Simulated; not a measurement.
## ThSb (Fm-3m): phonons and vibrational spectra

The structure is cubic, space group Fm-3m (No. 225). Conventional cell: a = 6.318 Å, b = 6.318 Å, c = 6.318 Å, α = 90.00°, β = 90.00°, γ = 90.00°. Th has 6 Sb at 3.16 Å nearest. Sb has 6 Th at 3.16 Å nearest. Farther neighbours are not listed.

| Property | Result |
| --- | --- |
| method | DFT PBEsol, scalar-relativistic, plane waves, PAW |
| program | unnamed code |
| settings of one run | cutoff 420 eV, 12×12×12 k-mesh, 4×4×4 q-mesh, Methfessel-Paxton occupations, smearing width 0.2 eV, PAW set soft 2 |
| cost | 4 runs, 5.1 min in all on 8 threads of Arm Neoverse V1, shared host (the runs of this entry) |
| notes | The volume was held at that of the database entry and not relaxed, so the modes belong to a cell under -0.98 GPa at this level. With no gap, or one that is small against the smearing, the frequencies hang on the k mesh and the smearing, most of all near Kohn anomalies. The phonon runs are without spin polarisation, although the cell has an odd electron count. Spin-orbit coupling is left out, which can matter for the heavy elements here. These are harmonic frequencies at zero temperature: anharmonic shifts, linewidths and thermal expansion are left out. |
| space group (within 0.01 Å) | Fm-3m |
| volume per atom | 31.5 Å³ |
| electronic character | no gap on this mesh |
| highest optical mode at the zone centre (no LO-TO term) | 159 cm⁻¹ |
| lowest optical zone-centre mode | 159 cm⁻¹ |
| lowest mode on the q mesh (acoustic modes at Γ apart) | 29.0 cm⁻¹ |
| highest frequency on the path or at a solved wavevector | 159 cm⁻¹ |
| zero-point energy per atom | 19.3 meV |
| heat capacity at 300 K | 24.4 J/(mol atoms K) |
| vibrational entropy at 300 K | 45.4 J/(mol atoms K) |
| Debye temperature (second moment) | 209 K |
| imaginary modes on the 4×4×4 q mesh | none |

The structure is a minimum as far as tested: no mode is imaginary at the 8 irreducible wavevectors of the 4×4×4 mesh, and the softest away from the acoustic zeros lies at 29 cm⁻¹. The optical modes at Γ form one degenerate level at 159 cm⁻¹.

[Hosts, paths, dates, database ids (printed as entryN), source tags and the programs' standing remarks are cut or masked in the printed files.]
